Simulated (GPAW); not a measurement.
# Cost against accuracy in the optics of SrO

How far do the settings move the optical read-outs of SrO? The cell comes from an older database entry, whose edges can differ from later determinations, mostly by under a per cent.

Program: GPAW 26.7.0. Level of theory: DFT, LDA, plane-wave PAW (GPAW data sets), scalar-relativistic, RPA, optical limit. Results are calculated unless marked as measured.

The database entry behind the starting cell differs from later determinations by our own check (about 0.5 % short), so it need not match the best structure at ambient conditions.

### Step 1. Set-up

It takes space group Fm-3m (No. 225, cubic). The conventional cell has a = 5.133 Å, b = 5.133 Å, c = 5.133 Å, α = 90.00°, β = 90.00°, γ = 90.00°. Nearest to Sr lie 6 O at 2.57 Å. Nearest to O lie 6 Sr at 2.57 Å. Farther neighbours and most contacts between anions are not listed.

### Step 2. Ground state

The self-consistent density comes first; it also tells whether there is a gap, which decides the occupations and the need for a Drude term.

This step: DFT, LDA, plane-wave PAW (GPAW data sets), scalar-relativistic, ground state (GPAW 26.7.0).

Input file gs.py:

```python
from ase import Atoms
from ase.dft.bandgap import bandgap
from gpaw import GPAW, PW, FermiDirac

atoms = Atoms(['Sr', 'O'],
              cell=[[0.000000000000, 2.566300000000, 2.566300000000],
                    [2.566300000000, 0.000000000000, 2.566300000000],
                    [2.566300000000, 2.566300000000, 0.000000000000]],
              scaled_positions=[[0.500000000000, 0.500000000000, 0.500000000000],
                                [0.000000000000, 0.000000000000, 0.000000000000]],
              pbc=[True, True, True])
atoms.calc = GPAW(mode=PW(400), xc='LDA', kpts={'size': (8, 8, 8), 'gamma': True},
                  occupations=FermiDirac(0.05), maxiter=150, txt='gs.txt')
print('energy (eV)', atoms.get_potential_energy())
print('Fermi level (eV)', atoms.calc.get_fermi_level())
print('valence electrons', atoms.calc.get_number_of_electrons())
print('gap (eV)', bandgap(atoms.calc, output=None)[0])
print('direct gap (eV)', bandgap(atoms.calc, direct=True, output=None)[0])
atoms.calc.write('gs.gpw')
```

Command:

```console
> OMP_NUM_THREADS=1 python gs.py
```

Numbers of over 12 decimals in the logs are rounded to 6 here.

Log:

```text
__  _  _
 | _ |_)|_||  |
 |__||  | ||/\| - 26.7.0

Versions:
  Python: 3.12.14
  ASE:    3.29.0
  Numpy:  2.5.5
  Scipy:  1.18.1
  Libxc:  7.0.0

Input parameters:
  mode=PW(ecut=400.0),
  kpts=MonkhorstPack(size=(8, 8, 8), gamma=True),
  maxiter=150,
  occupations=Occupations(name='fermi-dirac', width=0.05, fixmagmom=False),
  xc=XC(name='LDA')

Diagonalizing LCAO Hamiltonian
Converting LCAO to pw mode

[...]
|          7 |         4.783 |     2.000 |
|          8 |         8.539 |     0.000 |

Gap: 3.172 eV
Transition (v -> c):
  (s=0, k=0, n=7, [0.00, 0.00, 0.00]) -> (s=0, k=24, n=8, [0.50, 0.50, 0.00])
Direct/indirect transitions are different
Direct gap: 3.285 eV
Transition at: (s=0, k=24, n=7, [0.50, 0.50, 0.00])

--- standard output ---
energy (eV) -11.744931
Fermi level (eV) 5.848737
valence electrons 16.0
gap (eV) 3.171761
direct gap (eV) 3.285048
[key lines of the parts left out:]
Converged in 9 steps
Free energy:     -11.744931
dipole moment: (-14.522406, -14.522406, -14.522406)  # |e|*Ang
```

Run time: 5.5 s. Hardware: 1 thread of Arm Neoverse V1, shared host; peak memory 0.12 GiB.

Read-outs, printed or worked out from the files:

| Property | Result |
| --- | --- |
| energy | -11.74 eV |
| Fermi energy | 5.849 eV |
| gap on the k-mesh | 3.172 eV |
| direct gap on the mesh | 3.285 eV |
| electrons | 16 |

There is a gap, 3.17 eV on this mesh (points off the mesh can give less), so no carriers' term is needed.

### Step 3. Bands for the response

The response needs many more empty bands than the density does.

This step: DFT, LDA, plane-wave PAW (GPAW data sets), scalar-relativistic, bands at fixed density (GPAW 26.7.0).

Input file nscf.py:

```python
from ase.dft.bandgap import bandgap
from gpaw import GPAW, FermiDirac

calc = GPAW('gs.gpw').fixed_density(kpts={'size': (16, 16, 16), 'gamma': True}, nbands=33, convergence={'bands': 27},
                                    occupations=FermiDirac(0.001), txt='nscf.txt')
print('gap (eV)', bandgap(calc, output=None)[0])
print('direct gap (eV)', bandgap(calc, direct=True, output=None)[0])
print('top band over the Fermi level (eV)', min(calc.get_eigenvalues(kpt=k)[26] for k in range(len(calc.get_ibz_k_points()))) - calc.get_fermi_level())
calc.write('full.gpw', mode='all')
```

Command:

```console
> OMP_NUM_THREADS=1 python nscf.py
```

Log:

```text
Diagonalizing LCAO Hamiltonian
Converting LCAO to pw mode
convergence criteria:
- Maximum integral of absolute [eigenst]ate change: 4e-08 eV^2 / valence electron
maximum number of iterations: 150

SCF iterations
|iter     |      energy | eigst |  dens |
|iter:   1||             | +3.29 |       |
|iter:   2||             | +1.47 |       |
|iter:   3||             | -0.69 |       |
[...]
|iter:   7||             | -6.25 |       |
|iter:   8||             | -7.24 |       |
|iter:   9||             | -7.90c|       |
SCF steps: 9
  __  _  _
 | _ |_)|_||  |
 |__||  | ||/\| - 26.7.0

Versions:
  Python: 3.12.14
  ASE:    3.29.0
  Numpy:  2.5.5
  Scipy:  1.18.1
  Libxc:  7.0.0

Input parameters:
  mode=PW(ecut=400.0),
  convergence={'bands': 27},
  gpts=array([18, 18, 18]),
  kpts=MonkhorstPack(size=(16, 16, 16), gamma=True),
  maxiter=150,
  nbands=33,
  occupations=Occupations(name='fermi-dirac', width=0.001, fixmagmom=False),
  parallel={},
  xc=XC(name='LDA')

--- standard output ---
gap (eV) 3.171760
direct gap (eV) 3.285047
top band over the Fermi level (eV) 28.851870
```

It took 64 s on 1 thread; peak memory 0.19 GiB.

### Step 4. Dielectric function, RPA

Local fields let the induced charge screen the field inside the cell, which as a rule lowers ε, most along directions where the density is uneven.

This step: DFT, LDA, plane-wave PAW (GPAW data sets), scalar-relativistic, RPA, optical limit (GPAW 26.7.0).

Input file df.py:

```python
from gpaw.response.df import DielectricFunction

df = DielectricFunction('full.gpw', frequencies={'type': 'nonlinear', 'domega0': 0.03, 'omega2': 8},
                        ecut=30,
                        eta=0.2,
                        nbands=27,
                        txt='df.txt')
for direction in ['x']:
    df.get_dielectric_function(xc='RPA', direction=direction, filename=f'df_{direction}.csv')
```

Command:

```console
> OMP_NUM_THREADS=1 python df.py
```

Log:

```text
Using integrator: PointIntegrator
NonLinearFrequencyDescriptor(from 0.000 to 69.002 eV, 504 points)
Nonperiodic BCs:  [False False False]
Using integrator: PointIntegrator
NonLinearFrequencyDescriptor(from 0.000 to 69.002 eV, 504 points)
Nonperiodic BCs:  [False False False]

Calculating chi0 body with:
    Ground state adapter containing:
    Number of spins: 1
    Number of kpoints: 4096
    Number of irreducible kpoints: 145
    Number of completely occupied states: 8
    Number of partially occupied states: 8

    Linear response parametrization:
    q_c: [0.0, 0.0, 0.0]
[...]
Calculating chi0 optical extensions with:
    Ground state adapter containing:
    Number of spins: 1
    Number of kpoints: 4096
    Number of irreducible kpoints: 145
    Number of completely occupied states: 8
    Number of partially occupied states: 8

    Linear response parametrization:
    Number of frequency points: 504
    Planewave cutoff: 30.0
    Number of bands: 27
    Number of planewaves: 15
    Broadening (eta): 0.2
Integrating chi0 head and wings.

Symmetries of q_c:
    Direct symmetries (Uq -> q): 48
    Indirect symmetries (TUq -> q): 0
In total 48 allowed symmetries.

145 groups of equivalent kpoints. 96.4599609375% reduction.

Integral kind: spectral function wings
```

The job ended after 12 s (1 thread; peak memory 0.2 GiB).

Read-outs, printed or worked out from the files:

| Property | Result |
| --- | --- |
| electronic dielectric constant ε∞, mean over x, y and z (by symmetry where fewer were run) | 3.765 |
| main peak of Im epsilon, first axis | 9.355 eV |
| centre of weight of the strongest loss peak in the window | 14.93 eV |

The Im ε, E ∥ x has structure finer than the step of the table below, so its rows give means over 1 eV, whole bins alone (the curve runs from 0 to 25.0 eV). Peaks (eV: height): 7.6: 3.42, 9.3: 4.58, 13.3: 1.78.

Values under the direct gap are tails of Lorentzian lines. Im ε, E ∥ x against photon energy; means over each step:

```
photon energy (eV)  Im ε, E ∥ x
                 1       0.0240
                 2       0.0646
                 3        0.298
                 4         1.35
                 5         2.08
                 6         2.57
                 7         3.11
                 8         3.19
                 9         3.61
                10         3.52
                11         2.41
                12         1.40
                13         1.38
                14         1.45
                15        0.799
                16        0.489
                17        0.747
                18        0.912
                19        0.926
                20        0.777
                21        0.786
                22        0.853
                23        0.970
                24         1.47
```

### Step 5. Fewer bands

Transitions reach only as high as the empty bands summed, and the bands left out also lower the static response.

df.py, as its differences from that of step 4:

```diff
@@ -5,3 +5,3 @@
                         eta=0.2,
-                        nbands=27,
+                        nbands=14,
                         txt='df.txt')
```

Command:

```console
> OMP_NUM_THREADS=1 python df.py
```

Log:

```text
Using integrator: PointIntegrator
NonLinearFrequencyDescriptor(from 0.000 to 45.181 eV, 452 points)
Nonperiodic BCs:  [False False False]
Using integrator: PointIntegrator
NonLinearFrequencyDescriptor(from 0.000 to 45.181 eV, 452 points)
Nonperiodic BCs:  [False False False]

Calculating chi0 body with:
    Ground state adapter containing:
    Number of spins: 1
    Number of kpoints: 4096
    Number of irreducible kpoints: 145
    Number of completely occupied states: 8
    Number of partially occupied states: 8

    Linear response parametrization:
    q_c: [0.0, 0.0, 0.0]
[...]
Calculating chi0 optical extensions with:
    Ground state adapter containing:
    Number of spins: 1
    Number of kpoints: 4096
    Number of irreducible kpoints: 145
    Number of completely occupied states: 8
    Number of partially occupied states: 8

    Linear response parametrization:
    Number of frequency points: 452
    Planewave cutoff: 30.0
    Number of bands: 14
    Number of planewaves: 15
    Broadening (eta): 0.2
Integrating chi0 head and wings.

Symmetries of q_c:
    Direct symmetries (Uq -> q): 48
    Indirect symmetries (TUq -> q): 0
In total 48 allowed symmetries.

145 groups of equivalent kpoints. 96.4599609375% reduction.

Integral kind: spectral function wings
```

The job ended after 6.7 s (1 thread; peak memory 0.2 GiB).

This step gave:

```
electronic dielectric constant ε∞, mean over x, y and z (by symmetry where fewer were run) : 3.573
main peak of Im epsilon, first axis                                                        : 9.360 eV
```

The runs together. The Im ε by photon energy; read off at these points:

```
photon energy (eV)  base run  fewer bands
               0.0         0            0
               1.0    0.0234       0.0238
               2.0    0.0618       0.0628
               3.0     0.218        0.222
               4.0      1.43         1.45
               5.0      2.09         2.14
               6.0      2.56         2.63
               7.0      3.07         3.16
               7.6      3.42         3.54
               8.0      3.34         3.48
               9.0      3.51         3.65
               9.3      4.52         4.71
              10.0      3.39         3.59
              11.0      2.42         2.60
              12.0      1.38         1.51
              13.0      1.40            -
              13.3      1.77            -
              14.0      1.44            -
              15.0     0.789            -
              16.0     0.470            -
              17.0     0.775            -
              18.0     0.909            -
              19.0     0.917            -
              20.0     0.768            -
              21.0     0.780            -
              22.0     0.849            -
              23.0     0.910            -
              24.0      1.45            -
```

ε∞ goes from 3.77 to 3.57 and the main peak hardly moves (9.355 to 9.360 eV), at about the same cost with the bands' step included (this step alone took 6.7 s, against 12 s).

The most distinct maxima of the Im ε (base run) lie at 7.61, 9.35 and 13.34 eV, the highest at 9.35 eV. 

### Step 6. Bootstrap kernel with scissors of 1.5 eV

A long-range kernel whose strength is iterated with ε.

This step: DFT, LDA, plane-wave PAW (GPAW data sets), scalar-relativistic, linear-response TDDFT with the bootstrap kernel, optical limit (GPAW 26.7.0).

Input file df.py:

```python
from gpaw.response.df import DielectricFunction

df = DielectricFunction('full.gpw', frequencies={'type': 'nonlinear', 'domega0': 0.03, 'omega2': 8},
                        ecut=30,
                        eta=0.2,
                        nbands=27,
                        eshift=1.5,
                        txt='df.txt')
for direction in ['x']:
    df.get_dielectric_function(xc='Bootstrap', direction=direction, filename=f'df_{direction}.csv')
```

Command:

```console
> OMP_NUM_THREADS=1 python df.py
```

Log:

```text
Using integrator: PointIntegrator
NonLinearFrequencyDescriptor(from 0.000 to 69.002 eV, 504 points)
Nonperiodic BCs:  [False False False]
Using integrator: PointIntegrator
NonLinearFrequencyDescriptor(from 0.000 to 69.002 eV, 504 points)
Nonperiodic BCs:  [False False False]

Calculating chi0 body with:
    Ground state adapter containing:
    Number of spins: 1
    Number of kpoints: 4096
    Number of irreducible kpoints: 145
    Number of completely occupied states: 8
    Number of partially occupied states: 8

    Linear response parametrization:
    q_c: [0.0, 0.0, 0.0]
[...]
Calculating chi0 optical extensions with:
    Ground state adapter containing:
    Number of spins: 1
    Number of kpoints: 4096
    Number of irreducible kpoints: 145
    Number of completely occupied states: 8
    Number of partially occupied states: 8

    Linear response parametrization:
    Number of frequency points: 504
    Planewave cutoff: 30.0
    Number of bands: 27
    Number of planewaves: 15
    Broadening (eta): 0.2
Integrating chi0 head and wings.

Symmetries of q_c:
    Direct symmetries (Uq -> q): 48
    Indirect symmetries (TUq -> q): 0
In total 48 allowed symmetries.

145 groups of equivalent kpoints. 96.4599609375% reduction.

Integral kind: spectral function wings
```

Run time: 11 s. Hardware: 1 thread; peak memory 0.2 GiB.

This step gave:

| Item | Value |
| --- | --- |
| electronic dielectric constant ε∞, mean over x, y and z (by symmetry where fewer were run) | 4.058 |
| main peak of Im epsilon, first axis | 10.67 eV |
| centre of weight of the strongest loss peak in the window | 16.33 eV |

The runs together. Im ε against photon energy; read off at these points:

```
photon energy (eV)  base run  bootstrap kernel with scissors of 1.5 eV
              0.00         0                                         0
              0.50    0.0111                                   0.00926
              1.00    0.0234                                    0.0192
              1.50    0.0390                                    0.0305
              2.00    0.0618                                    0.0444
              2.50     0.103                                    0.0628
              3.00     0.218                                    0.0894
              3.50     0.779                                     0.133
              4.00      1.43                                     0.220
              4.50      1.83                                     0.497
              5.00      2.09                                      1.92
              5.50      2.39                                      3.31
              6.00      2.56                                      3.87
              6.50      2.74                                      4.09
              7.00      3.07                                      4.35
              7.50      3.40                                      4.35
              7.61      3.42                                      4.43
              8.00      3.34                                      4.36
              8.50      2.77                                      4.62
              8.64      2.80                                      4.71
              9.00      3.51                                      4.37
              9.35      4.58                                      4.05
              9.50      4.35                                      3.79
             10.00      3.39                                      3.35
             10.50      3.02                                      4.47
             10.66      2.75                                      4.78
             11.00      2.42                                      3.80
             11.50      1.87                                      2.82
             12.00      1.38                                      2.39
             12.50      1.00                                      1.92
             13.00      1.40                                      1.50
             13.34      1.78                                      1.28
             13.50      1.68                                      1.15
             14.00      1.44                                     0.914
             14.50      1.20                                      1.42
             15.00     0.789                                      1.50
             15.50     0.517                                      1.27
             16.00     0.470                                      1.02
             16.50     0.579                                     0.693
             17.00     0.775                                     0.479
             17.50     0.854                                     0.466
             18.00     0.909                                     0.613
             18.50     0.954                                     0.809
             19.00     0.917                                     0.910
             19.50     0.860                                     0.951
             20.00     0.768                                      1.00
             20.50     0.753                                     0.954
             21.00     0.780                                     0.885
             21.50     0.830                                     0.810
             22.00     0.849                                     0.807
             22.50     0.865                                     0.860
             23.00     0.910                                     0.913
             23.50      1.27                                     0.947
             24.00      1.45                                     0.968
             24.50      1.70                                      1.08
```

ε∞ goes from 3.77 to 4.06, the main peak goes from 9.35 to 10.7 eV and the centre of weight of the strongest loss peak goes from 14.9 to 16.3 eV, at about the same cost with the bands' step included (this step alone took 11 s, against 12 s). Kernel and scissors change together here, so their effects are mixed.

[end of part 1 of 2]

[Machine, clock and banner lines and Python warnings are left out of the logs.]

[Logs are printed without paths, hosts, clocks, repeated set-up lines and the standing remarks that a program may print on its own settings, such as how far it seeks lower states.]

[Hosts, paths, dates, database ids (printed as entryN), source tags and the programs' standing remarks are cut or masked in the printed files.]
